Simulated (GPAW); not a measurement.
**MgTe: second-harmonic generation and kin**

Aim: the second-order susceptibility of MgTe, which has no centre of inversion.

Method: DFT, LDA, plane-wave PAW (GPAW data sets), scalar-relativistic, independent-particle second-harmonic generation, in GPAW 26.7.0.

This is a report of a sequence of runs, with most program output left out.

### Step 1. Set-up

The structure is cubic, space group F-43m (No. 216). The conventional cell has a = 6.464 Å, b = 6.464 Å, c = 6.464 Å, α = 90.00°, β = 90.00°, γ = 90.00°. Nearest to Te lie 4 Mg at 2.80 Å. Mg has 4 Te at 2.80 Å nearest. Farther neighbours and most contacts between anions are not listed.

As a file:

```cif
data_structure
_symmetry_space_group_name_H-M 'P 1'
_symmetry_Int_Tables_number 1
_cell_length_a 4.5707
_cell_length_b 4.5707
_cell_length_c 4.5707
_cell_angle_alpha 60.000
_cell_angle_beta 60.000
_cell_angle_gamma 60.000
_cell_volume 67.52
loop_
_atom_site_label
_atom_site_type_symbol
_atom_site_fract_x
_atom_site_fract_y
_atom_site_fract_z
_atom_site_occupancy
Te1 Te 0.25000 0.25000 0.25000 1
Mg2 Mg 0.00000 0.00000 0.00000 1
```

### Step 2. Ground state

The self-consistent density comes first; it also tells whether there is a gap, which decides the occupations and the need for a Drude term.

This step: DFT, LDA, plane-wave PAW (GPAW data sets), scalar-relativistic, ground state (GPAW 26.7.0).

gs.py

```python
from ase import Atoms
from ase.dft.bandgap import bandgap
from gpaw import GPAW, PW, FermiDirac

atoms = Atoms(['Te', 'Mg'],
              cell=[[0.000000000000, 3.231998823900, 3.231998823900],
                    [3.231998823900, 0.000000000000, 3.231998823900],
                    [3.231998823900, 3.231998823900, 0.000000000000]],
              scaled_positions=[[0.250000000000, 0.250000000000, 0.250000000000],
                                [0.000000000000, 0.000000000000, 0.000000000000]],
              pbc=[True, True, True])
atoms.calc = GPAW(mode=PW(450), xc='LDA', kpts={'size': (6, 6, 6), 'gamma': True},
                  occupations=FermiDirac(0.05), maxiter=150, txt='gs.txt')
print('energy (eV)', atoms.get_potential_energy())
print('Fermi level (eV)', atoms.calc.get_fermi_level())
print('valence electrons', atoms.calc.get_number_of_electrons())
print('gap (eV)', bandgap(atoms.calc, output=None)[0])
print('direct gap (eV)', bandgap(atoms.calc, direct=True, output=None)[0])
atoms.calc.write('gs.gpw')
```

Started as:

```console
OMP_NUM_THREADS=1 python gs.py
```

It took 4.6 s on 1 thread of Arm Neoverse V2, shared host; peak memory 0.14 GiB.

This step gave:

```
energy                 : -7.419 eV
Fermi energy           : 2.791 eV
gap on the k-mesh      : 2.195 eV
direct gap on the mesh : 2.195 eV
electrons              : 16
```

There is a gap, 2.20 eV on this mesh (points off the mesh can give less).

### Step 3. Momentum matrix elements

First the matrix elements, on the mesh without point-group folding.

This step: DFT, LDA, plane-wave PAW (GPAW data sets), scalar-relativistic, bands at fixed density, momentum matrix elements (GPAW 26.7.0).

nlo.py

```python
from ase.dft.bandgap import bandgap
from gpaw import GPAW, FermiDirac
from gpaw.nlopt.matrixel import make_nlodata

calc = GPAW('gs.gpw').fixed_density(kpts={'size': (8, 8, 8), 'gamma': False}, nbands=24, convergence={'bands': 18},
                                    occupations=FermiDirac(0.001), symmetry={'point_group': False, 'time_reversal': True}, txt='nlo.txt')
print('gap (eV)', bandgap(calc, output=None)[0])
print('direct gap (eV)', bandgap(calc, direct=True, output=None)[0])
print('top band over the Fermi level (eV)', min(calc.get_eigenvalues(kpt=k)[17] for k in range(len(calc.get_ibz_k_points()))) - calc.get_fermi_level())
calc.write('nlo.gpw', mode='all')
make_nlodata('nlo.gpw', ni=0, nf=18).write('mml.npz')
```

Started as:

```console
OMP_NUM_THREADS=1 python nlo.py
```

Wall time 1.8 min (1 thread); peak memory 0.39 GiB.

Numbers from this step:

```
direct gap on the mesh : 2.446 eV
```

### Step 4. Second-harmonic generation

The second-order response, which needs sums over three bands.

This step: DFT, LDA, plane-wave PAW (GPAW data sets), scalar-relativistic, independent-particle second-harmonic generation (GPAW 26.7.0).

shg.py

```python
import numpy as np
from gpaw.mpi import world
from gpaw.nlopt.basic import NLOData
from gpaw.nlopt.shg import get_shg

nlodata = NLOData.load('mml.npz', comm=world)
w = np.linspace(0.05, 6, 121)
for pol in ['xyz']:
    x = get_shg(nlodata, freqs=w, eta=0.1, pol=pol, eshift=0, gauge='lg', out_name=f'shg_{pol}.npy')
    np.savetxt(f'shg_{pol}.txt', np.c_[w, x[1].real * 1e12, x[1].imag * 1e12], fmt='%.5g', header='eV, Re and Im chi(2) in pm/V')
```

Started as:

```console
OMP_NUM_THREADS=1 python shg.py
```

Elapsed: 7.4 s, on 1 thread; peak memory 0.1 GiB.

This step gave:

```
largest chi(2) component at low energy : 39.29 pm/V
largest chi(2) at a resonance          : 342.8 pm/V
```

The |χ(2)(−2ω;ω,ω)|, xyz by pump photon energy:

```csv
pump photon energy (eV),"|χ(2)(−2ω;ω,ω)|, xyz (pm/V)"
0.2,39.9
0.4,41.9
0.6,45.8
0.8,52.3
1.0,63.8
1.2,81.6
1.4,104
1.6,127
1.8,181
2.0,218
2.2,298
2.4,304
2.6,321
2.8,338
3.0,249
3.2,206
3.4,154
3.6,142
3.8,122
4.0,78.4
4.2,71.5
4.4,76.5
4.6,45.5
4.8,27.4
5.0,5.48
5.2,10.1
5.4,18.5
5.6,15.4
5.8,7.45
6.0,15.7
```

### Step 5. Shift current

Without inversion, absorption moves charge within the cell, which gives a direct current under uniform light.

This step: DFT, LDA, plane-wave PAW (GPAW data sets), scalar-relativistic, independent-particle shift current (GPAW 26.7.0).

shift.py

```python
import numpy as np
from gpaw.mpi import world
from gpaw.nlopt.basic import NLOData
from gpaw.nlopt.shift import get_shift

nlodata = NLOData.load('mml.npz', comm=world)
w = np.linspace(0.0, 8, 121)
for pol in ['xyz']:
    x = get_shift(nlodata, freqs=w, eta=0.2, pol=pol, eshift=0, Etol=0.01, out_name=f'shift_{pol}.npy')
    np.savetxt(f'shift_{pol}.txt', np.c_[w, x[1].real * 1e6], fmt='%.5g', header='eV, sigma in uA/V^2')
```

Started as:

```console
OMP_NUM_THREADS=1 python shift.py
```

The job ended after 0.82 s (1 thread; peak memory 0.1 GiB).

This step gave:

```
largest shift conductivity in size : 41.69 uA/V²
```

The shift-current conductivity, xyz by photon energy:

photon energy (eV), shift-current conductivity, xyz (uA/V²) and a bar from the least value:
```
      0.0        0.0 ##############################
      0.5       -0.1 ##############################
      1.0       -0.2 ##############################
      1.5       -0.4 ##############################
      2.0       -0.8 #############################
      2.5       -2.1 ############################
      3.0       -3.8 ###########################
      3.5       -6.0 ##########################
      4.0      -20.0 ###############
      4.5      -40.4 
      5.0      -30.5 #######
      5.5      -33.9 #####
      6.0      -21.8 ##############
      6.5       -8.6 ########################
      7.0       -8.8 #######################
      7.5       -7.6 ########################
      8.0       -5.4 ##########################
```

### Step 6. Velocity gauge

The velocity gauge is another way to write the same sum; with enough bands both gauges agree.

This step: DFT, LDA, plane-wave PAW (GPAW data sets), scalar-relativistic, independent-particle second-harmonic generation (GPAW 26.7.0).

shg.py

```python
import numpy as np
from gpaw.mpi import world
from gpaw.nlopt.basic import NLOData
from gpaw.nlopt.shg import get_shg

nlodata = NLOData.load('mml.npz', comm=world)
w = np.linspace(0.05, 6, 121)
for pol in ['xyz']:
    x = get_shg(nlodata, freqs=w, eta=0.1, pol=pol, eshift=0, gauge='vg', out_name=f'shg_{pol}.npy')
    np.savetxt(f'shg_{pol}.txt', np.c_[w, x[1].real * 1e12, x[1].imag * 1e12], fmt='%.5g', header='eV, Re and Im chi(2) in pm/V')
```

Started as:

```console
OMP_NUM_THREADS=1 python shg.py
```

It took 9.8 s on 1 thread; peak memory 0.1 GiB.

Table of |χ(2)(−2ω;ω,ω)|, xyz by pump photon energy:

```csv
pump photon energy (eV),"|χ(2)(−2ω;ω,ω)|, xyz (pm/V)"
0.25,40.3
0.50,43.6
0.75,50.3
1.00,63.8
1.25,83.3
1.50,120
1.75,162
2.00,218
2.25,329
2.50,308
2.75,343
3.00,249
3.25,193
3.50,121
3.75,168
4.00,78.4
4.25,73.7
4.50,73.5
4.75,22.5
5.00,5.48
5.25,12.5
5.50,7.58
5.75,9.96
6.00,15.7
```

The low-energy χ(2) xyz stays at 39.3 pm/V, at about the same cost with the bands' step included (this step alone took 9.8 s, against 7.4 s).

### Step 7. What came out

```
largest chi(2) component at low energy (second-harmonic generation, xyz) : 39.3 pm/V
largest shift conductivity in size (shift current)                       : 41.7 uA/V²
largest chi(2) component at low energy (velocity gauge, xyz)             : 39.3 pm/V
```

What this shows: χ(2) at low energy, read on the largest component that both runs hold, changes by under 1 % in “velocity gauge”. The largest component at low energy is 39.3 pm/V; the highest resonance of the components run reaches 343 pm/V on the program's fine grid, a height that hangs on mesh and broadening. The velocity gauge needs far more bands than the length gauge, so a difference between the two shows the truncation of the band sum. Heights and fine structure depend on the k-mesh and the broadening typed. These are independent-particle sums without local fields or excitons, and a gap that is too small makes χ(2) too large. Spin-orbit coupling is left out although heavy atoms are present. Second-order sums converge slowly in k, and this mesh is coarse, so single components can be off by a large factor.

[Machine, clock and banner lines and Python warnings are left out of the logs.]

[Logs are printed without paths, hosts, clocks, repeated set-up lines and the standing remarks that a program may print on its own settings, such as how far it seeks lower states.]

[Hosts, paths, dates, database ids (printed as entryN), source tags and the programs' standing remarks are cut or masked in the printed files.]
